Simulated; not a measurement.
# Optical spectrum of Ga2SO (model structure), level by level, part 2 of 2

Aim: to see which settings the spectrum of Ga2SO (model structure) depends on, and what each costs. The cell was made here by substitution or stacking, whether or not such a phase is known.

DFT, PBE, plane-wave PAW, default files, scalar-relativistic, independent-particle optical response without local fields.

So far. Step 4 (Spin-orbit coupling): The static polarisability stays at 3.50 Å, the least direct gap goes from 1.38 to 1.34 eV, the onset stays at 2.29 eV and the strongest peak stays at 6.19 eV, at 6.2 times the base run's time. Step 6 (Sum at the mesh points, 16×16×1): The static polarisability stays at 3.50 Å and the least direct gap stays at 1.38 eV, in 39 % of the base run's time.

## 7. Biaxial strain, x -4.0 %, y -4.0 %

Deforming the cell changes overlaps and with them gaps and oscillator strengths.

Input file input.yaml:

```yaml
crystal:
  lattice:
    - [3.2404344788, -2.8e-09, 0.0]
    - [1.6202172418, 2.8062985766, 0.0]
    - [0.0, 0.0, 32.2285568518]
  atoms:
    - { symbol: Ga, position: [0.6666666667, 0.6666666667, 0.3625294122] }
    - { symbol: Ga, position: [0.6666666667, 0.6666666667, 0.2854713962] }
    - { symbol: S, position: [0.3333333333, 0.3333333333, 0.2482432811] }
    - { symbol: O, position: [0.0, 0.0, 0.3801020035] }
  periodic: [true, true, false]
kpoints:
  mp_grid: { grid: [9, 9, 1] }
scf:
  occupations: { method: fixed }
hamiltonian:
  xc: pbe
  pseudopotentials: { kind: paw }
output:
  optics:
    e_range: [0, 10]
    de: 0.05
    sigma: 0.1
    nscf_kmesh: { grid: [18, 18, 1] }
    bands: { spectra_wanted_up_to: 10 }
```

The run is started by

```console
$ dft run input.yaml --threads 4 --pin off --max-ram 8192MiB --backend cpu --events-out ev --progress --plain --runs-dir out
```

Numbers of over 12 decimals in the logs are rounded to 6 here.

The log of the run:

```text
[...]
Crystal: 4 atoms, lattice volume = 293.074 Å³
Basis set: ecut = 420 eV, 5843 PW (Γ)
Bands: 23, of which v1, the nominal top of the filled ones, is band 19 counted from 1 (18 counted from 0)
[...]
k-points: 12 of 81 (time reversal used)
[...]
SCF 1 converged in 12 iterations: F = -9036.551685 eV  dr2 = 3.48e-12
[...]
SCF converged after 12 iterations
Free energy (F): -9036.551685 eV
[...]
Fermi energy:    -5.457251 eV
[...]
(head of the table of spectra)
# eps_inf(xx yy zz) = 2.353096 2.353096 2.270915
# eps_inf_bands = all
# eps_inf_summed_bands(xx yy zz) = 2.320702 2.320702 2.233980
# eps_inf_completed(xx yy zz) = 2.353096 2.353096 2.270915
# k_sum = mesh_cells
# eps2_relative_error = 0.0014
# eps_inf_relative_error = 0.0040
# f_sum_n_eff(xx yy zz) = 13.941106 13.941106 13.163116 of n_electrons = 38.000000
# f_sum_n_eff_momentum_only(xx yy zz) = 15.223581 15.223581 14.370338
# n_bands = 46
# n_bands_set_by = photon_energy
# valid_up_to_ev = 15.070401
# evaluated_top_ev = 36.450000
# all_electron_strengths = true
# band_completion = completed
# lanczos_steps = 9
# wanted_up_to_ev = 10.000000
# change_inside_cells = 0.0003 (estimated)
```

Elapsed: 34 s, on 4 threads of AMD EPYC 7R13 (Zen 3), shared host; peak memory 1.2 GiB; 2.2 min of CPU time.

This step gave:

| Property | Result |
| --- | --- |
| static polarisability along x | 3.470 Å |
| onset (0.5 % absorbance, or the direct gap if higher) | 2.626 eV |
| strongest absorbance peak | 5.959 eV |
| peak absorbance | 24.34 % |
| least direct gap on the mesh | 1.050 eV |
| bands summed | 46 |
| spectra valid up to | 15.07 eV |
| program's estimate of the k-sum error in Im epsilon | 0.14 % |
| electrons in the f-sum | 13.94 |

The atoms keep their fractional positions in the strained cell; they aren't relaxed.

The absorbance of the free sheet has structure finer than the step of the table below, so its rows give means over 0.5 eV, whole bins alone (the curve runs from 0 to 10 eV). Peaks (eV: height): base run 4.20: 14.1, 6.20: 25.8; biaxial strain, x -4.0 %, y -4.0 % 4.10: 14.8, 5.95: 24.3, 6.85: 20.6.

The runs together. Table of absorbance of the free sheet by photon energy; means over each step:

```csv
photon energy (eV),base run (%),"biaxial strain, x -4.0 %, y -4.0 % (%)"
0.5,0,0
1.0,0.00122,0.107
1.5,0.309,0.139
2.0,0.227,0.0804
2.5,1.60,0.319
3.0,3.03,1.25
3.5,5.92,8.01
4.0,8.92,11.2
4.5,7.06,4.81
5.0,10.2,9.14
5.5,18.4,14.0
6.0,22.9,22.6
6.5,18.1,18.3
7.0,17.0,20.0
7.5,15.0,15.9
8.0,11.9,15.7
8.5,9.95,12.7
9.0,9.99,12.0
9.5,9.45,9.43
```

The static polarisability goes from 3.50 to 3.47 Å, the least direct gap goes from 1.38 to 1.05 eV, the onset goes from 2.29 to 2.63 eV and the strongest peak goes from 6.19 to 5.96 eV, in 76 % of the base run's time.

## 8. Coarser mesh, 6×6×1

The spectrum is a sum over the zone, so the mesh is the first thing to converge.

input.yaml, as its differences from that of step 7:

```diff
@@ -2,4 +2,4 @@
   lattice:
-    - [3.2404344788, -2.8e-09, 0.0]
-    - [1.6202172418, 2.8062985766, 0.0]
+    - [3.3754525821, -2.9e-09, 0.0]
+    - [1.6877262936, 2.9232276839, 0.0]
     - [0.0, 0.0, 32.2285568518]
@@ -23,3 +23,3 @@
     sigma: 0.1
-    nscf_kmesh: { grid: [18, 18, 1] }
+    nscf_kmesh: { grid: [6, 6, 1] }
     bands: { spectra_wanted_up_to: 10 }
```

The log of the run:

```text
[...]
Crystal: 4 atoms, lattice volume = 318.006 Å³
Basis set: ecut = 420 eV, 6263 PW (Γ)
Bands: 23, of which v1, the nominal top of the filled ones, is band 19 counted from 1 (18 counted from 0)
[...]
k-points: 12 of 81 (time reversal used)
[...]
SCF 1 converged in 12 iterations: F = -9036.743299 eV  dr2 = 2.13e-12
[...]
SCF converged after 12 iterations
Free energy (F): -9036.743299 eV
[...]
Fermi energy:    -6.068214 eV
[...]
(head of the table of spectra)
# eps_inf(xx yy zz) = 2.365387 2.365387 2.306556
# eps_inf_bands = all
# eps_inf_summed_bands(xx yy zz) = 2.332681 2.332681 2.268806
# eps_inf_completed(xx yy zz) = 2.365387 2.365387 2.306556
# k_sum = mesh_cells
# eps2_relative_error = 0.0027
# eps_inf_relative_error = 0.0043
# f_sum_n_eff(xx yy zz) = 13.676269 13.676269 12.881886 of n_electrons = 38.000000
# f_sum_n_eff_momentum_only(xx yy zz) = 15.078399 15.078399 14.185637
# n_bands = 45
# n_bands_set_by = photon_energy
# valid_up_to_ev = 14.391145
# evaluated_top_ev = 35.150000
# all_electron_strengths = true
# band_completion = completed
# lanczos_steps = 10
# wanted_up_to_ev = 10.000000
# change_inside_cells = 0.0013 (estimated)
```

It took 11 s on 4 threads; peak memory 0.9 GiB.

Read-outs, printed or worked out from the files:

- static polarisability along x: 3.502 Å
- onset (0.5 % absorbance, or the direct gap if higher): 2.291 eV
- strongest absorbance peak: 6.190 eV
- peak absorbance: 25.86 %
- least direct gap on the mesh: 1.378 eV
- bands summed: 45
- spectra valid up to: 14.39 eV
- program's estimate of the k-sum error in Im epsilon: 0.27 %
- electrons in the f-sum: 13.68

The absorbance of the free sheet has structure finer than the step of the table below, so its rows give means over 0.25 eV, whole bins alone (the curve runs from 0 to 10 eV). Peaks (eV: height): base run 4.200: 14.1, 6.200: 25.8; coarser mesh, 6×6×1 4.200: 14.1, 6.200: 25.8.

The runs together. Absorbance of the free sheet against photon energy; means over each step:

```csv
photon energy (eV),base run (%),"coarser mesh, 6×6×1 (%)"
1.00,0,0
1.25,0.0615,0.0613
1.50,0.391,0.391
1.75,0.302,0.302
2.00,0.214,0.215
2.25,0.491,0.491
2.50,1.92,1.92
2.75,1.78,1.78
3.00,2.47,2.47
3.25,5.90,5.89
3.50,5.94,5.94
3.75,5.47,5.46
4.00,8.39,8.36
4.25,11.8,11.8
4.50,6.30,6.30
4.75,5.75,5.74
5.00,10.0,10.0
5.25,16.3,16.3
5.50,18.7,18.7
5.75,19.7,19.6
6.00,22.5,22.5
6.25,23.5,23.5
6.50,17.4,17.4
6.75,15.9,15.9
7.00,17.2,17.2
7.25,16.5,16.6
7.50,14.8,14.8
7.75,14.3,14.3
8.00,11.5,11.5
8.25,10.3,10.3
8.50,10.3,10.3
8.75,9.39,9.39
9.00,10.2,10.2
9.25,9.81,9.81
9.50,9.65,9.63
9.75,8.91,8.90
```

The static polarisability stays at 3.50 Å, the least direct gap stays at 1.38 eV, the onset stays at 2.29 eV and the strongest peak stays at 6.19 eV, in 25 % of the base run's time.

## 9. Cost and result

Missteps, static runs and runs along another axis are left out of this table.

Times are for 4 threads of AMD EPYC 7R13 (Zen 3), shared host. The runs compared:

```csv
no.,run,least direct gap on the mesh (eV),static polarisability along x (Å),time,memory (GiB)
1,spectrum,1.378,3.503,44 s,1.3
2,spin-orbit coupling,1.342,3.504,4.5 min,3.0
3,"sum at the mesh points, 16×16×1 (k not converged)",1.378,3.504,17 s,0.95
4,"biaxial strain, x -4.0 %, y -4.0 %",1.050,3.470,34 s,1.2
5,"coarser mesh, 6×6×1",1.378,3.502,11 s,0.90
```

## 10. Outcome

```
static polarisability along x                         : 3.50 Å
onset (0.5 % absorbance, or the direct gap if higher) : 2.29 eV
strongest absorbance peak                             : 6.19 eV
peak absorbance                                       : 25.9 %
```

The static polarisability changes by under 1 % in “biaxial strain, x -4.0 %, y -4.0 %”, “sum at the mesh points, 16×16×1”, “spin-orbit coupling” and “coarser mesh, 6×6×1”. The absorbance passes 0.5 % only at 2.29 eV, 0.91 eV above the least direct gap: the lowest transitions are weak or forbidden for this polarisation, or few states take part. Across the runs of step 9 the least direct gap on the mesh runs from 1.05 eV (biaxial strain, x -4.0 %, y -4.0 %) to 1.38 eV (spectrum), while the wall time spans a factor of 24. Excitons and phonon-assisted transitions are missing, and so are local fields; PBE gaps are as a rule too small, which pulls the onset down and the polarisability up. In the base run ε includes the program's bounded estimate of what the bands above those summed add. In the base run the cell is 32.2 Å high, and the in-plane polarisability is (ε − 1) times that height over 4π; a run in another cell uses its own height.

[Logs are printed without paths, hosts, clocks, repeated set-up lines and the standing remarks that a program may print on its own settings, such as how far it seeks lower states.]

[Hosts, paths, dates, database ids (printed as entryN), source tags and the programs' standing remarks are cut or masked in the printed files.]
